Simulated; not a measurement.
## SiO2 (Ima2): the gap under strain at three levels

Aim: how the gap of SiO2 (Ima2) follows strain, by a semilocal functional, a hybrid and G0W0.

Program: an electronic-structure code. Level of theory: a semilocal functional, HSE06 and G0W0, plane waves, PAW. Results are calculated unless marked as measured.

## (1) Set-up

Symmetry: Ima2, No. 46, orthorhombic system. Conventional cell: a = 10.217 Å, b = 7.958 Å, c = 4.957 Å, α = 90.00°, β = 90.00°, γ = 90.00°. Nearest to Si lie 4 O at 1.61 to 1.62 Å. O has 2 Si at 1.62 Å nearest. Nearest to O lie 2 Si at 1.62 Å. Nearest to O lie 2 Si at 1.61 Å. Farther neighbours and most contacts between anions are not listed.

The start is a cell from the Crystallography Open Database.

## (2) Unstrained: relaxing the ions

A relaxation at this level of theory: leftover forces would pass straight into the levels.

This step: DFT, LDA, plane waves, PAW; PAW set soft_1.

Input file input.yaml:

```yaml
crystal:
  lattice:
    - [-5.1085, 3.97895, 2.47825]
    - [5.1085, -3.97895, 2.47825]
    - [5.1085, 3.97895, -2.47825]
  atoms:
    - { symbol: Si, position: [0.8566, 0.60183, 0.45843] }
    - { symbol: Si, position: [0.1434, 0.39817, 0.54157] }
    - { symbol: Si, position: [0.8566, 0.89817, 0.75477] }
    - { symbol: Si, position: [0.1434, 0.10183, 0.24523] }
    - { symbol: O, position: [0.87536, 0.7641, 0.26992] }
    - { symbol: O, position: [0.49418, 0.60544, 0.73008] }
    - { symbol: O, position: [0.87536, 0.10544, 0.61126] }
    - { symbol: O, position: [0.49418, 0.2641, 0.38874] }
    - { symbol: O, position: [0.9661, 0.79157, 0.67453] }
    - { symbol: O, position: [0.11704, 0.29157, 0.32547] }
    - { symbol: O, position: [0.09431, 0.59431, 0.5] }
    - { symbol: O, position: [0.09431, 0.09431, 0.0] }
kpoints:
  mp_grid: { grid: [6, 6, 6] }
hamiltonian:
  xc: lda
  pseudopotentials: { kind: paw, paw: { folder: soft_1 }, xc_functional: pbe }
scf:
  occupations: { method: fermi_dirac, width: 0.02 }
relax:
  f_tol: 0.01
output:
  write_density: true
  write_potential: true
  elf: true
  volumetric_format: npy
```

Run with:

```sh
dft run input.yaml --threads 2 --pin off --max-ram 73728MiB --backend cuda --events-out ev --progress --plain --runs-dir out --devices 1 --max-vram 13GiB
```

Numbers of over 12 decimals in the logs are rounded to 6 here.

What it wrote:

```text
GPUs: using 1 of 1 available (devices: 1).
Engine: dft, x86_64-unknown-linux-gnu
Pseudopotentials: kind: paw
Pseudopotential: Si, paw, valence charge 4, recommended cutoff 420 eV (normal), soft_1/Si.paw
Pseudopotential: O, paw, valence charge 6, recommended cutoff 420 eV (normal), soft_1/O.paw
Functional definition: SPW92
  exchange = slater_x
  correlation = pw_c
device memory: the entry about to start is reckoned to put 2.9 GiB on a device that reports 68.4 GiB free (of which the cap on the GPU budget leaves the run 13.0 GiB)
GPU FFT provider: cuFFT
GPU libraries: cuBLAS 13.8.2, cuFFT 12.4.0, cuSOLVER 12.3.4
Crystal: 12 atoms, lattice volume = 201.496 Å³
Basis set: ecut = 420 eV, 3965 PW (Γ)
Bands: 44, of which v1, the nominal top of the filled ones, is band 32 counted from 1 (31 counted from 0)
Symmetry: 4 space group operations
Space group: Ima2 (ITA 46), of the structure as read, at distance tolerance 5.9e-5 Å
k-points: 46 of 216 (time reversal used)
Non-local potential: Si, projectors of the file, l = 0: 2, l = 1: 2, l = 2: 1
Non-local potential: O, projectors of the file, l = 0: 2, l = 1: 2, l = 2: 1
PAW form: soft (Blöchl's): semilocal exchange-correlation on the pseudo side does not see the compensation charge
PAW frozen core: Si, regenerated for the run's functional, and the local potential with it (the file was generated under x = pbe(κ = 0.804, μ = 0.219515), c = pbe(β = 0.066725))
PAW frozen core: O, regenerated for the run's functional, and the local potential with it (the file was generated under x = pbe(κ = 0.804, μ = 0.219515), c = pbe(β = 0.066725))
PAW one-centre angular grid: Si, 110 points (default); XC on 64 Gauss nodes
PAW one-centre angular grid: O, 110 points (default); XC on 64 Gauss nodes
Initial density: superposition of atomic densities (chi_scale 0.1, normalization cell, long waves kept (reshape's long-wave potential 0.04 eV rms))
Initial wavefunctions: pseudopotential atomic-orbital guess
GPU buffer pool allocated for 110592 grid points (all kernels)
GPU transforms: local potential and band sums: pruned to the plane-wave sphere, on 48×48×48
Functional: x = slater, c = lda
SCF iter   1: F=—  HF=-6896.831009 eV  |F-HF|=—  |Δ(HF+E_count)|=         —  Δρ=1.08e-1  dr2=2.11e1  ethr=3.10e-3  ⟨swp⟩=7.0  Hψ=9974  notcnv=0  defer=22
preconditioner: auto → Resta (q_TF=auto, 2.254 Å⁻¹)  ε∞=2.4  [insulator: Δε(μ)=7.283 eV  Ē_g=17.645 eV  σ=0.020 eV  W_gap=1.00  n_scr=44 (ndim 8)  ℏωp=20.9 eV  f_vac=0.247  D(μ)=0.00/eV (n_scr^D=0)  ε∞_Penn≈2.4]
SCF iter   2: F=—  HF=-6890.906202 eV  |F-HF|=—  |Δ(HF+E_count)|=    5.92e0  Δρ=3.93e-2  dr2=1.26e0  ethr=3.10e-3  ⟨swp⟩=4.4  Hψ=5674  notcnv=0  defer=207
[...]
NSCF: frozen V_eff on 46 k-points
[...]
SCF converged after 5 iterations
Free energy (F): -6890.601406 eV
Harris-Foulkes:  -6890.601406 eV  (|F-HF|=1.82e-8)
Internal energy: -6890.601406 eV  (E = F + TS)
E sigma→0 (E₀):  -6890.601406 eV
Fermi energy:    2.461155 eV
--- Per-component energies (eV) ---
  E_band       = -462.876762
  E_kinetic    = 1549.136387
  E_local      = -5748.197509  (includes V_loc(G=0)·N_el)
  E_nonlocal   = 529.791865
  E_hartree    = 2252.545639
  E_xc         = -790.872059
  E_vxc        = -921.408277  (∫ρ·V_xc dr)
  E_paw        = -3165.085892  (= ΣΔE_a)
  E_vpaw       = -377.287686  (= ΣTr[D̂ρ^β])
  E_aug_tail   = 0.006827  (compensation charges beyond the density's cutoff)
  E_ewald      = -1519.039360
  E_core_change = 1.112695  (= ΣΔE_core)
  E_smearing   = -0.000000  (= −TS)
  E_closure    = -0.000000  (closes the sum)
  Σ components = -6890.601406   (vs F -6890.601406, Δ=0.00e0)
--- Forces (eV/Å), atoms counted from 1 ---
  atom   1  Si    -0.00031253    -0.00368404    -0.00141173
  atom   2  Si     0.00031253     0.00368404    -0.00141173
  atom   3  Si     0.00031253    -0.00368404    -0.00141173
  atom   4  Si    -0.00031253     0.00368404    -0.00141173
  atom   5  O     -0.00020399    -0.00214057     0.00259777
  atom   6  O      0.00020399     0.00214057     0.00259777
  atom   7  O      0.00020399    -0.00214057     0.00259777
  atom   8  O     -0.00020399     0.00214057     0.00259777
  atom   9  O      0.00000000     0.00077881    -0.00222037
  atom  10  O      0.00000000    -0.00077881    -0.00222037
  atom  11  O     -0.00000000     0.00000000    -0.00015370
  atom  12  O      0.00000000     0.00000000    -0.00015370
  max |Σ_I F_I| component: 3.97e-6 eV/Å
--- Band table (eV; the first three rows and the last of 46) ---
  k-point 0: bands = [... 28 lower, -1.2466, -0.9971, -0.8438, -0.7376, 5.3114, 8.6287, 8.8147, 8.9631, ... 8 higher]
  k-point 1: bands = [... 28 lower, -1.2663, -0.9841, -0.8392, -0.6893, 5.4798, 8.2794, 8.7011, 8.8582, ... 8 higher]
  k-point 2: bands = [... 28 lower, -1.1515, -0.9718, -0.8079, -0.6212, 5.9315, 7.5041, 8.6665, 8.8131, ... 8 higher]
  k-point 45: bands = [... 28 lower, -1.2426, -0.9170, -0.5377, -0.4922, 7.1978, 7.2439, 7.9082, 8.0671, ... 8 higher]
--- Relaxed structure (6 steps of the walk, 6 accepted, 0 SCFs on fresh bases) ---
  F+E_penalty+E_count = -6890.60140598 eV   max|allowed force component| = 3.684e-3 eV/Å
  atoms:
    - { symbol: Si, position: [0.858955, 0.604159, 0.462161] }
    - { symbol: Si, position: [0.141998, 0.396794, 0.537839] }
    - { symbol: Si, position: [0.858955, 0.896794, 0.754796] }
    - { symbol: Si, position: [0.141998, 0.104159, 0.245204] }
    - { symbol: O, position: [0.887796, 0.773642, 0.279149] }
    - { symbol: O, position: [0.494493, 0.608647, 0.720851] }
    - { symbol: O, position: [0.887796, 0.108647, 0.614154] }
    - { symbol: O, position: [0.494493, 0.273642, 0.385846] }
    - { symbol: O, position: [0.973004, 0.791962, 0.681043] }
    - { symbol: O, position: [0.110919, 0.291962, 0.318957] }
    - { symbol: O, position: [0.080217, 0.580217, 0.5] }
    - { symbol: O, position: [0.080217, 0.080217, 0] }
```

Wall time 34 s (1 × NVIDIA H100 80GB HBM3 (shared by 6 runs) with 2 threads of AMD EPYC 7R13 (Zen 3), shared host); peak memory 1.1 GiB.

Step by step:

```
step  energy less that of the first step (eV)  largest force component (eV/Å)
   1                                   0.0000                          0.4369
   2                                  -0.0178                          0.3530
   3                                  -0.0435                          0.4687
   4                                  -0.0578                          0.0261
   5                                  -0.0578                          0.0263
   6                                  -0.0580                          0.0037
```

Forces are held to the 4 operations that the run works with; a distortion that breaks them can't arise in this run.

The atoms that moved most (Å):

```
atom      dx      dy      dz  length
 O11   0.000   0.000  -0.070   0.070
 O12   0.000   0.000  -0.070   0.070
  O5   0.032   0.048   0.032   0.066
  O7  -0.032   0.048   0.032   0.066
  O6  -0.032  -0.048   0.032   0.066
  O8   0.032  -0.048   0.032   0.066
 O10   0.000  -0.052   0.002   0.052
  O9   0.000   0.052   0.002   0.052
```

## (3) Unstrained: LDA

Input file input.yaml:

```yaml
crystal:
  lattice:
    - [-5.1085, 3.97895, 2.47825]
    - [5.1085, -3.97895, 2.47825]
    - [5.1085, 3.97895, -2.47825]
  atoms:
    - { symbol: Si, position: [0.8589546134, 0.6041588463, 0.4621608046] }
    - { symbol: Si, position: [0.1419980417, 0.3967938088, 0.5378391954] }
    - { symbol: Si, position: [0.8589546134, 0.8967938088, 0.7547957671] }
    - { symbol: Si, position: [0.1419980417, 0.1041588463, 0.2452042329] }
    - { symbol: O, position: [0.8877957238, 0.77364206, 0.2791490745] }
    - { symbol: O, position: [0.4944929855, 0.6086466493, 0.7208509255] }
    - { symbol: O, position: [0.8877957238, 0.1086466493, 0.6141536637] }
    - { symbol: O, position: [0.4944929855, 0.27364206, 0.3858463363] }
    - { symbol: O, position: [0.9730043236, 0.7919617673, 0.6810425562] }
    - { symbol: O, position: [0.1109192111, 0.2919617673, 0.3189574438] }
    - { symbol: O, position: [0.0802168683, 0.5802168683, 0.5] }
    - { symbol: O, position: [0.0802168683, 0.0802168683, 0.0] }
kpoints:
  mp_grid: { grid: [6, 6, 6] }
  band_path:
    path:
      - [0.0, 0.0, 0.0]
      - [0.5, -0.5, -0.5]
      - [0.59833332, -0.59833332, -0.40166668]
      - [0.40166668, -0.40166668, 0.40166668]
      - [-0.30883604, -0.30883604, 0.30883604]
      - [0.30883604, -0.69116396, -0.30883604]
      - [0.0, -0.5, 0.0]
      - [0.25, -0.75, 0.25]
      - [0.0, -0.5, 0.5]
    npoints: 1
hamiltonian:
  xc: lda
  pseudopotentials: { kind: paw, paw: { folder: soft_1 }, xc_functional: pbe }
scf:
  occupations: { method: fermi_dirac, width: 0.02 }
  n_extra_bands: 8
output:
  eigenvalues: true
  forces: true
  stress: true
```

What it wrote:

```text
[...]
GPUs: using 1 of 1 available (devices: 1).
[...]
GPU FFT provider: cuFFT
GPU libraries: cuBLAS 13.8.2, cuFFT 12.4.0, cuSOLVER 12.3.4
Crystal: 12 atoms, lattice volume = 201.496 Å³
Basis set: ecut = 420 eV, 3965 PW (Γ)
Bands: 40, of which v1, the nominal top of the filled ones, is band 32 counted from 1 (31 counted from 0)
Symmetry: 4 space group operations
[...]
k-points: 46 of 216 (time reversal used)
[...]
GPU buffer pool allocated for 110592 grid points (all kernels)
[...]
SCF iter   1: F=—  HF=-6897.235528 eV  |F-HF|=—  |Δ(HF+E_count)|=         —  Δρ=1.10e-1  dr2=2.19e1  ethr=3.10e-3  ⟨swp⟩=8.6  Hψ=10070  notcnv=0
[...]
SCF iter  10: F=-6890.601406 eV  HF=-6890.601406 eV  |F-HF|=5.41e-8  |Δ(HF+E_count)|=   3.13e-7  Δρ=3.38e-6  dr2=2.59e-8  ethr=1.56e-10  ⟨swp⟩=15.7  Hψ=11481  notcnv=0
SCF 1 converged in 10 iterations: F = -6890.601406 eV  dr2 = 2.59e-8
[...]
NSCF: frozen V_eff on 9 k-points
SCF converged after 10 iterations
Free energy (F): -6890.601406 eV
[...]
Internal energy: -6890.601406 eV  (E = F + TS)
E sigma→0 (E₀):  -6890.601406 eV
Fermi energy:    2.461135 eV
[...]
--- Forces (eV/Å), atoms counted from 1 ---
  atom   1  Si    -0.00030808    -0.00370042    -0.00139208
  atom   2  Si     0.00030808     0.00370042    -0.00139208
  atom   3  Si     0.00030808    -0.00370042    -0.00139208
  atom   4  Si    -0.00030808     0.00370042    -0.00139208
  atom   5  O     -0.00020159    -0.00215921     0.00255686
  atom   6  O      0.00020159     0.00215921     0.00255686
  atom   7  O      0.00020159    -0.00215921     0.00255686
  atom   8  O     -0.00020159     0.00215921     0.00255686
  atom   9  O      0.00000000     0.00082464    -0.00218754
  atom  10  O      0.00000000    -0.00082464    -0.00218754
  atom  11  O     -0.00000000     0.00000000    -0.00013896
  atom  12  O      0.00000000     0.00000000    -0.00013896
  max |Σ_I F_I| component: 6.14e-6 eV/Å
--- Stress (GPa, compression-positive) ---
        0.260991       0.000000       0.000000
        0.000000       1.158891       0.000000
        0.000000       0.000000       0.540035
  P = ⅓ Tr σ = 0.6533 GPa (6.533 kbar)
--- Band table (eV; the first three rows and the last of 46) ---
  k-point 0: bands = [... 28 lower, -1.2465, -0.9971, -0.8437, -0.7375, 5.3113, 8.6287, 8.8144, 8.9631, ... 4 higher]
  k-point 1: bands = [... 28 lower, -1.2662, -0.9841, -0.8391, -0.6892, 5.4797, 8.2792, 8.7011, 8.8583, ... 4 higher]
  k-point 2: bands = [... 28 lower, -1.1514, -0.9718, -0.8079, -0.6212, 5.9315, 7.5040, 8.6665, 8.8131, ... 4 higher]
  k-point 45: bands = [... 28 lower, -1.2425, -0.9169, -0.5376, -0.4922, 7.1977, 7.2440, 7.9079, 8.0671, ... 4 higher]
```

Run time: 12 s. Hardware: 1 × NVIDIA H100 80GB HBM3 (shared by 6 runs) with 2 threads; peak memory 0.97 GiB.

Numbers from this step:

```
pressure             : 0.6533 GPa
gap                  : 5.743 eV
valence top at       : k = (0.000, -0.500, 0.500)
conduction bottom at : Γ
least direct gap     : 6.049 eV
```

The gap is indirect, with the least direct gap 0.31 eV higher.

## (4) Unstrained: G0W0

Now the one-shot GW correction: screening in the RPA, then the self-energy of the levels asked for. This step takes PAW set soft_1 files.

This step: G0W0 on LDA, plane waves, PAW; PAW set soft_1.

input.yaml, the sections that differ from step 3:

```yaml
kpoints:
  mp_grid: { grid: [4, 4, 4] }
scf:
  occupations: { method: fixed }
gw:
  n_empty_bands: 757
  ecut_chi: 140
  qp_bands: [v4, c4]
  qp_kpoints: band_edges
  screening: { model: contour_deformation }
# crystal, hamiltonian: as in step 3
# output: removed
```

What it wrote:

```text
GPUs: using 1 of 1 available (devices: 1).
[...]
GPU FFT provider: cuFFT
GPU libraries: cuBLAS 13.8.2, cuFFT 12.4.0, cuSOLVER 12.3.4
Crystal: 12 atoms, lattice volume = 201.496 Å³
Basis set: ecut = 420 eV, 3965 PW (Γ)
Bands: 44, of which v1, the nominal top of the filled ones, is band 32 counted from 1 (31 counted from 0)
Symmetry: 4 space group operations
[...]
k-points: 18 of 64 (time reversal used)
[...]
GPU buffer pool allocated for 110592 grid points (all kernels)
[...]
SCF iter   1: F=—  HF=-6897.228612 eV  |F-HF|=—  |Δ(HF+E_count)|=         —  Δρ=1.10e-1  dr2=2.19e1  ethr=3.10e-3  ⟨swp⟩=4.9  Hψ=3251  notcnv=0  defer=141
[...]
SCF iter  10: F=-6890.600975 eV  HF=-6890.600975 eV  |F-HF|=1.99e-8  |Δ(HF+E_count)|=   3.53e-9  Δρ=2.52e-6  dr2=1.16e-8  ethr=1.56e-10  ⟨swp⟩=3.3  Hψ=2746  notcnv=0
SCF 1 converged in 10 iterations: F = -6890.600975 eV  dr2 = 1.16e-8
[...]
G₀W₀ screening: q 1/18
[... further progress lines ...]
[...]
SCF converged after 10 iterations
Free energy (F): -6890.600975 eV
[...]
Internal energy: -6890.600975 eV  (E = F + TS)
E sigma→0 (E₀):  -6890.600975 eV
Fermi energy:    -0.431772 eV
[...]
--- Band table (eV; the first three rows and the last of 18) ---
  k-point 0: bands = [... 28 lower, -1.2465, -0.9970, -0.8437, -0.7375, 5.3114, 8.6287, 8.8145, 8.9631, ... 8 higher]
  k-point 1: bands = [... 28 lower, -1.2303, -0.9722, -0.8298, -0.6508, 5.6776, 7.8949, 8.6950, 8.8103, ... 8 higher]
  k-point 2: bands = [... 28 lower, -1.0442, -1.0121, -0.7678, -0.6014, 6.3821, 6.9450, 8.6370, 8.8167, ... 8 higher]
  k-point 17: bands = [... 28 lower, -1.2425, -0.9169, -0.5377, -0.4921, 7.1978, 7.2440, 7.9081, 8.0671, ... 8 higher]
--- G₀W₀: contour deformation, 6 samples at zero and on the imaginary axis and 2 off it, 64 q-points, 757 empty bands' worth ---
  eigenvalues of the whole cell's RPA ε∞ on this k-mesh (on a slab, of 1 + 4πα/V) = 1.9418, 2.0069, 2.0284; static W/v taken at q = 0 is 0.500509
  bands read: the sum over 789 bands ends inside a degenerate multiplet in 2 slots, whose members it reads at an even weight; the widest, k=7: bands 789 to 790 (counted from 1) at 1/2 each
  gw.qp_kpoints: band_edges: 18 of 18 stored k-points solved, in 1 pass; an edge of the gap read off the rows below is read off those points alone
    ik  band        ε_KS         Σx   Σc(E_QP)       V_xc       Z   E_QP_lin       E_QP  E_QP is
     0    29     -1.2465   -26.1213     4.0398   -20.1756  0.8042    -3.1855    -3.1523  root
     0    30     -0.9970   -26.2711     3.9819   -20.4153  0.8063    -2.9017    -2.8709  root
     0    31     -0.8437   -26.6123     3.9767   -20.7988  0.8066    -2.7093    -2.6805  root
     0    32     -0.7375   -26.2441     3.9549   -20.4414  0.8062    -2.6149    -2.5852  root
     0    33      5.3114    -5.8139    -2.9060   -10.1441  0.8822     6.7456     6.7356  root
     0    34      8.6287    -5.2179    -3.3504   -10.3189  0.8678    10.3986    10.3793  root
     0    35      8.8145    -6.2432    -3.4566   -11.5010  0.8738    10.6355    10.6157  root
     0    36      8.9631    -8.1139    -3.7227   -13.9074  0.8568    11.0631    11.0339  root
[...]
17    33      7.1978    -6.4721    -3.0292   -11.1105  0.8717     8.8216     8.8070  root
    17    34      7.2440    -7.3067    -3.2630   -12.3253  0.8675     9.0176     8.9996  root
    17    35      7.9081    -4.9019    -2.7201    -9.0141  0.8822     9.3110     9.3003  root
    17    36      8.0671    -7.0711    -3.2636   -12.1475  0.8655     9.9000     9.8798  root
```

Wall time 2.4 min (1 × NVIDIA H100 80GB HBM3 (shared by 6 runs) with 2 threads); peak memory 3.8 GiB; 4 min of CPU time.

This step gave:

```yaml
bands_summed: 789
rpa_eps_infinity_on_this_mesh_eigenvalues: 1.942, 2.007, 2.028
plane_waves_in_the_screening_matrix: 763
q_points_in_the_mesh: 64
g0w0_gap_on_the_mesh: 8.972 eV
k_of_the_valence_top: 0, -0.5, -0.5
k_of_the_conduction_bottom: 0, 0, 0
starting_gap_on_the_mesh: 5.743 eV
z_at_the_valence_top: 0.8069
z_at_the_conduction_bottom: 0.8822
least_direct_g0w0_gap_on_the_computed_points: 9.321 eV
```

The gap on the mesh goes from 5.74 eV to 8.97 eV, a correction of +3.23 eV. Between the two edge states, bare exchange in place of the xc potential would open the gap by 10.09 eV, and correlation takes back 6.86 eV.

[end of part 1 of 5]

[Paths, hosts, dates, memory and timing lines, banners, echoed tables and standing remarks are left out of the program output.]

[Logs are printed without paths, hosts, clocks, repeated set-up lines and the standing remarks that a program may print on its own settings, such as how far it seeks lower states.]

[Runs of the session that timed out or met a known fault of the program may be left out.]

[Cells called generated may have been cut or substituted from an entry of the Crystallography Open Database or the Materials Project.]

[Hosts, paths, dates, database ids (printed as entryN), source tags and the programs' standing remarks are cut or masked in the printed files.]
